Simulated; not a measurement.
Records of electronic-structure calculations.

## A ladder of settings on generalised stacking fault on (110) of BePd (80 atoms)

The cell holds 80 atoms: 40 Be and 40 Pd. Cell: a = 5.626 Å, b = 7.956 Å, c = 19.896 Å, α = 90.0°, β = 88.6°, γ = 90.0°. It derives from BePd (CsCl-type). CsCl-type BePd (a = 2.813 A), cell with z along [110], 2 x 2 x 5 periods; the third cell vector is tilted by 0.167 of [001] and lengthened by 0 A, so the cell holds one fault; displaced by a Gaussian of 0.01 A. The structure's axis is c.

| Item | Value |
| --- | --- |
| method | Kohn-Sham DFT, PBE, PAW (set soft_2), plane waves (and 2 further levels or steps) |
| program | unnamed code |
| settings of one run | cutoff 420 eV, 4×3×1 k-mesh, Methfessel-Paxton occupations, smearing width 0.15 eV, threads 4, repeats 1×1×1 |
| cost | 6 runs, 21 min in all on 4 threads of Arm Neoverse V1, shared host (the runs of this entry) |
| notes | The program’s warnings: slots ram shed. 44 levels are partly filled, by over 2 % (on the run’s k-points), as in a metal. The geometry was built by rule, was displaced at random and isn’t relaxed at this level: its force components are 0.19 eV/Å r.m.s. The host structure and its lattice constant were typed by rule, without a check against the phase diagram. |
| free energy per atom | -3533.3703 eV/atom |
| density | 8.611 g/cm³ |
| pressure | 3.448 GPa |
| r.m.s. force component | 0.1922 eV/Å |
| wall time of the 6 DFT runs | 21 min |

Tightening the reference moves its forces by 0.055 % with a cutoff of 500 eV, within the tolerance. No finished run tests a denser k-mesh on its own, so convergence there is open, and in a cell without a clear gap sampling can be the largest error. Of the other numerical variants, support functions low (0.28 %) stays within 1 % of the reference; cutoff 250 eV (11 %) and Γ point alone (55 %) lie over 1 %. The change to functional BLYP moves the forces by 25 meV/Å r.m.s. (13 %).

[Hosts, paths, dates, database ids (printed as entryN), source tags and the programs' standing remarks are cut or masked in the printed files.]
